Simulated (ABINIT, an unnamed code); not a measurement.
# Ca2Si (Fm-3m): one start, several treatments of the self-energy, part 2 of 2

Aim: compare treatments of exchange, screening and correlation for the gap of Ca2Si (Fm-3m).

ABINIT 10.8.3.22 (patched build); LDA and many-body steps on it, plane waves. Known limits of the many-body steps: not at the basis limit; mesh may overstate the screening; coarse k mesh.

So far. Step 5 (G0W0, Engel-Farid plasmon pole): Against G0W0 in ABINIT (2×2×2 mesh, 73 bands, screening to 114.3 eV, Godby-Needs plasmon pole), the gap moves by +0.051 eV. Step 6 (G0W0, von der Linden-Horsch plasmon pole): Against G0W0 in ABINIT (2×2×2 mesh, 73 bands, screening to 114.3 eV, Godby-Needs plasmon pole), the gap moves by +0.073 eV.

### Step 7. One-shot COHSEX

This step: one-shot COHSEX on LDA, plane waves, norm-conserving pseudopotentials.

run.abi reads:

```
acell 3*1.0 Angstrom
rprim 
  -0.000000000000 3.585232820000 3.585232820000
  3.585232820000 -0.000000000000 3.585232820000
  3.585232820000 3.585232820000 -0.000000000000
ntypat 2
znucl 20 14
natom 3
typat 1 1 2
xred 
  0.750000000000 0.750000000000 0.750000000000
  0.250000000000 0.250000000000 0.250000000000
  0.000000000000 0.000000000000 0.000000000000
pp_dirpath "pseudos"
pseudos "Ca.upf, Si.upf"
ecut 30
ngkpt 2 2 2
nshiftk 1
shiftk 0 0 0
kptopt 1
chksymbreak 0
istwfk *1
occopt 1
irdwfk 1
optdriver 4
nband 73
gwcalctyp 7
ecutsigx 30
symsigma 1
nkptgw 2
kptgw 
  0.5000000000 0.5000000000 0.0000000000
  0.0000000000 0.0000000000 0.0000000000
bdgw 
  11 14
  10 15
ecuteps 4.2
irdscr 1
indata_prefix "in"
outdata_prefix "out"
tmpdata_prefix "tmp"
```

On the command line:

```bash
$ abinit run.abi > log
```

Numbers of over 12 decimals in the logs are rounded to 6 here.

The log of the run:

```text
.Version 10.8.3.22 of ABINIT. v10.8.2 released Aug 2026.

 Symmetries : space group Fm -3 m (#225); Bravais cF (face-center cubic)
[... echo of the input left out ...]
== DATASET  1 ==================================================================
-   mpi_nproc: 1, omp_nthreads: -1 (-1 if OMP is not activated)

--- !DatasetInfo
iteration_state: {dtset: 1, }
dimensions: {natom: 3, nkpt: 3, mband: 73, nsppol: 1, nspinor: 1, nspden: 1, mpw: 4910, }
cutoff_energies: {ecut:  30.0, pawecutdg:  -1.0, }
[...]
Band     E0 <VxcDFT>   SigX SigC(E0)      Z dSigC/dE  Sig(E)    E-E0       E
[...]
14   5.307 -11.657  -5.687  -6.150   1.000   0.000 -11.837  -0.180   5.127
       15   5.307 -11.657  -5.687  -6.150   1.000   0.000 -11.837  -0.180   5.127

== END DATASET(S) ==============================================================
================================================================================

 -outvars: echo values of variables after computation  --------
           etotal      0.0000000000E+00
            nband          73
             nkpt           3
          spgroup         225
 [... the other variables as echoed above ...]

 Calculation completed.
```

Hardware: 1 MPI rank of Arm Neoverse V1, shared host.

This step gave:

| Item | Value |
| --- | --- |
| quasiparticle gap on the points computed | 1.787 eV |
| starting gap on the mesh | 0.5089 eV |
| k of the valence top | 0.5, 0.5, 0 |
| k of the conduction bottom | 0.5, 0.5, 0 |
| least direct quasiparticle gap on the computed points | 1.787 eV |

Against G0W0 in ABINIT (2×2×2 mesh, 73 bands, screening to 114.3 eV, Godby-Needs plasmon pole), the gap moves by +0.690 eV.

### Step 8. One-shot Hartree-Fock

This step: one-shot Hartree-Fock on LDA, plane waves, norm-conserving pseudopotentials.

Edit run.abi of step 7 so:

```diff
@@ -25,4 +25,4 @@
 optdriver 4
-nband 73
-gwcalctyp 7
+nband 16
+gwcalctyp 5
 ecutsigx 30
@@ -36,4 +36,4 @@
   10 15
-ecuteps 4.2
-irdscr 1
+ixc_sigma 40
+fftgw 31
 indata_prefix "in"
```

On the command line:

```bash
$ abinit run.abi > log
```

The log of the run:

```text
.Version 10.8.3.22 of ABINIT. v10.8.2 released Aug 2026.

 Symmetries : space group Fm -3 m (#225); Bravais cF (face-center cubic)
[... echo of the input left out ...]
== DATASET  1 ==================================================================
-   mpi_nproc: 1, omp_nthreads: -1 (-1 if OMP is not activated)

--- !DatasetInfo
iteration_state: {dtset: 1, }
dimensions: {natom: 3, nkpt: 3, mband: 16, nsppol: 1, nspinor: 1, nspden: 1, mpw: 4910, }
cutoff_energies: {ecut:  30.0, pawecutdg:  -1.0, }
[...]
Band     E0 <VxcDFT>   SigX SigC(E0)      Z dSigC/dE  Sig(E)    E-E0       E
[...]
14   5.307 -11.657  -5.687   0.000   1.000   0.000  -5.687   5.970  11.277
       15   5.307 -11.657  -5.687   0.000   1.000   0.000  -5.687   5.970  11.277

== END DATASET(S) ==============================================================
================================================================================

 -outvars: echo values of variables after computation  --------
           etotal      0.0000000000E+00
            nband          16
             nkpt           3
          spgroup         225
 [... the other variables as echoed above ...]

 Calculation completed.
```

Numbers from this step:

```yaml
quasiparticle_gap_on_the_points_computed: 6.034 eV
starting_gap_on_the_mesh: 0.5089 eV
k_of_the_valence_top: 0, 0, 0
k_of_the_conduction_bottom: 0.5, 0.5, 0
least_direct_quasiparticle_gap_on_the_computed_points: 6.209 eV
```

Against G0W0 in ABINIT (2×2×2 mesh, 73 bands, screening to 114.3 eV, Godby-Needs plasmon pole), the gap moves by +4.937 eV.

### Step 9. Side by side

```csv
run,mesh,bands,screening cutoff (eV),DFT gap (eV),gap on the mesh (eV),direct (eV),ε∞ used
"G0W0, Godby-Needs plasmon pole",2×2×2,73,114.3,0.509,1.097,1.097,68.29
"G0W0, Engel-Farid plasmon pole",2×2×2,73,114.3,0.509,1.148,1.148,68.29
"G0W0, von der Linden-Horsch plasmon pole",2×2×2,73,114.3,0.509,1.170,1.170,68.29
one-shot COHSEX,2×2×2,73,114.3,0.509,1.787,1.787,68.29
one-shot Hartree-Fock,2×2×2,-,-,0.509,6.034,6.209,-
```

### Step 10. Results

* G0W0, Godby-Needs plasmon pole: 1.097 eV
* G0W0, Engel-Farid plasmon pole: 1.148 eV
* G0W0, von der Linden-Horsch plasmon pole: 1.170 eV
* one-shot COHSEX: 1.787 eV
* one-shot Hartree-Fock: 6.034 eV
* known limits: not at the basis limit; mesh may overstate the screening; coarse k mesh

In words: G0W0, Engel-Farid plasmon pole: +0.051 eV against G0W0, Godby-Needs plasmon pole. G0W0, von der Linden-Horsch plasmon pole: +0.073 eV against G0W0, Godby-Needs plasmon pole. One-shot COHSEX: +0.690 eV against G0W0, Godby-Needs plasmon pole. One-shot Hartree-Fock: +4.937 eV against G0W0, Godby-Needs plasmon pole. Bare exchange alone opens the gap to 6.03 eV; against G0W0, correlation takes back 4.94 eV. Static COHSEX lies above G0W0: it lacks the factor Z and overstates the Coulomb hole of the filled states. Bands and cutoff are finite, so the gap is not at the basis limit. The miss can reach some tenths of an eV and take either sign; the mesh is an error of its own. In the G0W0 runs levels were corrected at 2 k points alone, so a gap called «on the mesh» is the least over those, and an edge elsewhere would be missed. The 2×2×2 mesh is coarse for this cell, which bears on the long-range parts of exchange and screening. For the LDA start: The RPA ε∞ on this mesh reaches over 25; with a narrow direct gap a coarse mesh can overstate it, and the correction is then too small.

[Paths, hosts, dates, memory and timing lines, banners, echoed tables and standing remarks are left out of the program output.]

[Logs are printed without paths, hosts, clocks, repeated set-up lines and the standing remarks that a program may print on its own settings, such as how far it seeks lower states.]

[Runs of the session that timed out or met a known fault of the program may be left out.]

[Hosts, paths, dates, database ids (printed as entryN), source tags and the programs' standing remarks are cut or masked in the printed files.]

[G0W0 gaps are taken among the corrected bands and points alone; a level outside them can change the order at an edge.]

[Where the unnamed code stands beside ABINIT at settings called matched, ABINIT's density can come from a denser mesh and the files from another edition; pairs whose starting gaps differed by over 0.03 eV were left out, so agreement reads better than it is.]
